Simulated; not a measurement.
# C (Fd-3m): Mg_i (void), q = +1, part 2 of 2

Wanted: the geometry of Mg_i (void) at charge +1 in C (Fd-3m), and the states that it brings. We take a cell of 128 host atoms with 1 Mg put in.

Plane-wave PAW DFT, PBEsol; relaxation and single points of a defect supercell at fixed charge in a uniform background.

So far. Step 2 (Relaxing the atoms, PBEsol): Among the bonds that opened: C30–C31 1.54 to 2.22 Å.

### 3. Single point

Level of this step: plane-wave PAW DFT, PBEsol; single point of a charged defect supercell on the structure relaxed with PBEsol; PAW set soft_1.

The relaxed structure is kept and the sampling changed to a 2×2×2 shifted mesh. This run also reports how far each state near the gap is spread, and the spin density at the nuclei.

The sampling is now a 2×2×2 shifted mesh.

File qp1_M1.point/input.yaml:

```yaml
crystal:
  checkpoint: "../qp1_M1.relax.run"
  host: checkpoint
total_charge: 1
basis:
  ecutwfc: 420
  xc_grid: 2
hamiltonian:
  xc: pbesol
  pseudopotentials: { kind: paw, paw: { folder: soft_1 }, xc_functional: pbe }
kpoints:
  mp_grid: { grid: [2, 2, 2], shift: [0.5, 0.5, 0.5] }
magnetization:
  spin_polarized: true
  initial_magnetization: 1
  spin_locking: { lock_magnetization: hard }
scf:
  occupations: { method: fermi_dirac, width: 0.01 }
  max_iter: 100
output:
  forces: true
  eigenvalues: true
  charged_corrections:
    epsilon: 5.87
    static_epsilon: 5.87
    defect_position: [0.1875, 0.6875, 0.6875]
  eigenstates: { localisation: true }
  populations: true
  efg: {}
checkpoint:
  read: "../qp1_M1.relax.run"
  write: "../qp1_M1.point.run"
  compress: false
  write_wavefunctions: false
  write_every: 100000
```

Command:

```console
$ dft run input.yaml --threads 4 --pin off --max-ram 7536MiB --backend cpu --events-out ev --progress --plain --runs-dir out
```

Numbers of over 12 decimals in the logs are rounded to 6 here.

Output:

```text
[...]
crystal.checkpoint: the structure is that of <dir>, a `relax` run, at its step 13: its result, under pbesol at a charge of 1 e; 129 atoms read, 0 with a starting moment; crystal.structure_sha256 for this input is
[...]
Crystal: 129 atoms, lattice volume = 718.100 Å³
Basis set: ecut = 420 eV, 14163 PW (Γ), exchange–correlation on 144×144×144 points (8 copies of the dense FFT grid, shifted against one another)
Bands: 390, of which v1, the nominal top of the filled ones, is band 261 counted from 1 (260 counted from 0)
Symmetry: 1 space group operations
[...]
k-points: 4 of 8 (time reversal used)
[...]
Stability of the state it starts from, as read at its close in the collinear treatment: not read negative (Ritz values of 1 − χ₀K, real part plus size of imaginary part, from 0.97 to 1.5, by its mixing steps under no symmetry); [...]
Starting moments: Σ|m| = 1 μB on 129 of 129 sites; this step starts from the density that it was given
[...]
iter 1 solved again at ethr=4.97e-6 eV; its pass at ethr=3.10e-3 eV (dr2=2.59e-2 eV) is discarded
[...]
SCF iter   6: F=-33484.017957 eV  HF=-33484.017957 eV  |F-HF|=2.03e-9  |Δ(HF+E_count)|=   5.08e-8  Δρ=1.06e-6 (↑8.85e-7 ↓1.06e-6)  dr2=1.87e-8  dr2_m=4.27e-10  M=1.000 μB ∫|m|=1.106 μB  ethr=1.92e-11  ⟨swp⟩=9.9  Hψ=11347  notcnv=0
SCF 1 converged in 6 iterations: F = -33484.017957 eV  dr2 = 1.87e-8
[...]
SCF converged after 6 iterations
[...]
Magnetization: 1.0000 μB (261.0000 up, 260.0000 down)
Absolute magnetization: 1.1037 μB (∫|ρ↑−ρ↓|, with the PAW one-centre terms)
[...]
Per-site moments (μB) at R_I (Å): [(0.000121144, 0.632941), (-0.000122992, 0.630728), (0.000499932, 0.630728), [... 126 left out ...]
Free energy (F): -33484.017957 eV
[...]
Internal energy: -33484.017957 eV  (E = F + TS)
E sigma→0 (E₀):  -33484.017957 eV
Fermi energy:    16.283677 (↑ 16.843697, ↓ 15.140907) eV
[...]
--- Forces (eV/Å), atoms counted from 1 ---
  atom   1  C      0.02873459     0.03376496     0.04117170
  atom   2  C     -0.03539907    -0.03089972    -0.04549836
  [... 21 atoms left out ...]
  atom  24  C     -0.05125489    -0.05485072     0.02195080
  [... 6 atoms left out ...]
  atom  31  C      0.16614558     0.13448249    -0.00422069
  atom  32  C      0.01666926    -0.06086619    -0.10290028
  [... 21 atoms left out ...]
  atom  54  C     -0.05489127     0.02153230     0.02023392
  atom  55  C     -0.03818036     0.11134053    -0.05636098
  atom  56  C     -0.03127150    -0.01076602    -0.03947715
  [... 4 atoms left out ...]
  atom  61  C      0.03961828     0.00065562     0.05772833
  atom  62  C     -0.07324480    -0.05580179     0.01717303
  atom  63  C     -0.01206496     0.01684434    -0.01106623
  [... 65 atoms left out ...]
  atom 129  Mg     0.05422976    -0.03108511     0.01390608
  max |Σ_I F_I| component: 5.76e-5 eV/Å
--- PAW observables at the nuclei: V_zz in 10²¹ V/m², potentials from the cell's mean, atoms counted from 1 ---
  [... 46 lines on atoms farther from the defect left out ...]
  atom  24  C  V_zz =    +2.039435   η = 0.4758   by run symmetry: allowed
            electrostatic potential = -418.925827 V   contact ρ = 860.382941 e/Å³   contact ρ_s (e/Å³): all electrons -0.010177, valence -0.014434
  [... 12 lines on atoms farther from the defect left out ...]
  atom  31  C  V_zz =    -4.069144   η = 0.6211   by run symmetry: allowed
[...]
atom  32  C  V_zz =    +2.046042   η = 0.4774   by run symmetry: allowed
[...]
atom  54  C  V_zz =    +2.234680   η = 0.4588   by run symmetry: allowed
[...]
atom  55  C  V_zz =    -1.921816   η = 0.4265   by run symmetry: allowed
[...]
atom  56  C  V_zz =    +1.516767   η = 0.7400   by run symmetry: allowed
[...]
atom  61  C  V_zz =    -2.425560   η = 0.6905   by run symmetry: allowed
[...]
atom  62  C  V_zz =    +2.256465   η = 0.4553   by run symmetry: allowed
[...]
atom  63  C  V_zz =    -1.909920   η = 0.4307   by run symmetry: allowed
[...]
atom 129  Mg V_zz =    +2.222774   η = 0.7354   by run symmetry: allowed
[...]
--- Charged-cell corrections in eV (Makov–Payne, q = +1.000 e, ε = 5.870) ---
[...]
E_corr1          = +0.395605  (monopole, q²α_M/2εL)
[...]
--- Band table (eV; the first three rows and the last of 8) ---
[...]
[... further k-points left out ...]
--- Löwdin populations: 129 sites ---
  site symbol       q [e]    m [muB]
     0      C      3.9840     0.0002
     1      C      3.9802    -0.0001
  [... 21 atoms left out ...]
    23      C      4.0607    -0.0054
  [... 6 atoms left out ...]
    30      C      4.2709     0.4025
    31      C      4.0629    -0.0058
  [... 21 atoms left out ...]
    53      C      4.0784     0.0110
    54      C      4.1108     0.0129
    55      C      4.0447     0.0014
  [... 4 atoms left out ...]
    60      C      4.0877     0.0032
    61      C      4.0801     0.0116
    62      C      4.1081     0.0119
  [... 65 atoms left out ...]
   128     Mg      8.2391    -0.0022
  spilling = 0.003378 (of n_electrons = 521.000000)
```

Elapsed: 3.7 min, on 4 threads of Arm Neoverse V2, shared host; peak memory 5.6 GiB.

Under PBEsol at a 2×2×2 shifted mesh the largest force component on this structure is 0.17 eV/Å, so it isn't at rest in these settings.

States next to the filling edge at the first k-point, on the run's own zero (eigenstates.tsv). The participation number counts the atoms that a state is spread over, of 129; bands count from 0.

```csv
spin,band,energy (eV),occupation,participation,largest share on,share
down,254,12.394,1.00,109.3,C78,0.02
down,255,12.479,1.00,123.0,C108,0.01
down,256,12.906,1.00,93.6,C30,0.04
down,257,13.106,1.00,81.1,C30,0.06
down,258,13.496,1.00,124.4,C3,0.01
down,259,13.822,1.00,37.1,C30,0.10
down,260,16.460,0.00,8.1,C31,0.25
down,261,17.599,0.00,31.2,C61,0.10
down,262,17.856,0.00,51.1,C62,0.06
down,263,17.912,0.00,49.6,C55,0.06
down,264,18.115,0.00,76.4,C56,0.04
up,255,12.473,1.00,122.6,C108,0.01
up,256,12.784,1.00,57.3,C30,0.07
up,257,13.031,1.00,115.6,C30,0.02
up,258,13.490,1.00,124.1,C3,0.01
up,259,13.673,1.00,78.3,C31,0.05
up,260,15.750,1.00,6.4,C31,0.28
up,261,17.580,0.00,30.9,C61,0.10
up,262,17.840,0.00,50.4,C62,0.06
up,263,17.894,0.00,48.6,C55,0.06
up,264,18.087,0.00,70.3,C56,0.05
up,265,18.216,0.00,104.6,C62,0.02
```

Under PBEsol at the first k-point of a 2×2×2 shifted mesh, the highest filled state is spin up, spread over 6 of 129 atoms, and the lowest empty one, 0.71 eV above it, is spin down, spread over 8 of 129 atoms.

Löwdin populations of the atoms near the centre, and their excess over far atoms of the same element, which can also hold differences between inequivalent host sites (the log counts sites from 0):

| atom | distance from the centre (Å) | electrons | excess |
| --- | --- | --- | --- |
| Mg129 | 0.18 | 8.239 | - |
| C55 | 1.67 | 4.111 | 0.129 |
| C63 | 1.67 | 4.108 | 0.126 |
| C61 | 1.80 | 4.088 | 0.106 |
| C31 | 1.81 | 4.271 | 0.289 |
| C56 | 1.85 | 4.045 | 0.063 |
| C54 | 1.89 | 4.078 | 0.097 |
| C62 | 1.89 | 4.080 | 0.098 |

The largest moments in the atoms' spheres: C31 0.18, C30 0.17, C121 0.01, Mg129 0.01, C4 0.01, C28 0.01 μB.

Contact couplings A = (2/3) μ0 ge μB gN μN ρs / (2S h), for each element's most abundant magnetic isotope:

| atom | isotope | distance from the centre (Å) | contact spin density (e/Å³) | A (MHz) |
| --- | --- | --- | --- | --- |
| C30 | 13C | 2.01 | 0.688 | 114.6 |
| C31 | 13C | 1.81 | 0.607 | 101.1 |
| C121 | 13C | 3.94 | 0.152 | 25.3 |
| C4 | 13C | 4.01 | 0.0868 | 14.5 |
| C28 | 13C | 4.01 | 0.0820 | 13.7 |
| C91 | 13C | 3.91 | 0.0769 | 12.8 |
| C62 | 13C | 1.89 | 0.0761 | 12.7 |
| C54 | 13C | 1.89 | 0.0735 | 12.2 |
| C55 | 13C | 1.67 | 0.0666 | 11.1 |
| C10 | 13C | 4.00 | 0.0649 | 10.8 |

From the caveats of place-levels on the PBEsol run of this state at a 2×2×2 shifted mesh, each cut to its opening words:

- charge +1 (1 μB): it parts from the run at its places by a charge that spreads by about 1.8 Å along one vector (1.4 Å or more is wide), by its potential at epsilon 5.87, taken [...]

### 4. Results

| Item | Value |
| --- | --- |
| charge | +1 |
| total moment | 1.00 μB, locked in the input |
| energy gained in the first finished relaxation of this state as set up | 15.55 eV, from the start as set up |
| largest displacement from the places given at the start | 0.39 Å |
| neighbours of Mg129 | C 1.71, C 1.73, C 1.78, C 1.78, C 1.84, C 1.91, C 1.91, C 1.92, C 1.92 Å |
| correction by place-levels, image charge and alignment (PBEsol) | 0.58 eV |
| highest filled state at the first k-point | spin up, spread over 6 of 129 atoms |
| lowest empty state at the first k-point | 0.71 eV above it, spin down, spread over 8 of 129 atoms |

In words: At charge +1 the cell relaxes by 15.55 eV from its start (a figure that depends in part on that start) in its first finished relaxation; after the last one (PBEsol) atoms stand up to 0.39 Å from the places given at the start; at the first k-point the highest filled state is spread over 6 of 129 atoms and the lowest empty one lies 0.71 eV above it. place-levels (PBEsol) holds charge +1 at 1 μB, and puts (+2/+1) at 1.76 eV and (+1/0) at 2.50 eV above the valence top, with a gap of 4.02 eV. The energy fell by 15.554 eV from the randomly displaced start; against the sites as typed, C31 ends farthest off, by 0.39 Å. Against a neutral run at the same places, place-levels reads the difference in charge as wide (1.75 Å where it is widest against the cell, wide from 1.42 Å); the carrier so read can be that of either run. Keep in mind: PBEsol makes the gap too small and tends to spread out bound carriers; force components of up to 0.17 eV/Å remain in a run at the final settings.

[Logs are printed without paths, hosts, clocks, repeated set-up lines and the standing remarks that a program may print on its own settings, such as how far it seeks lower states.]

[Hosts, paths, dates, database ids (printed as entryN), source tags and the programs' standing remarks are cut or masked in the printed files.]

[A defect's name tells the site on which it was built; relaxed atoms can leave that site.]

[For some hosts the program warned that the k-mesh of the response run may be too coarse for force constants and the static dielectric constant; such warnings are not shown here.]
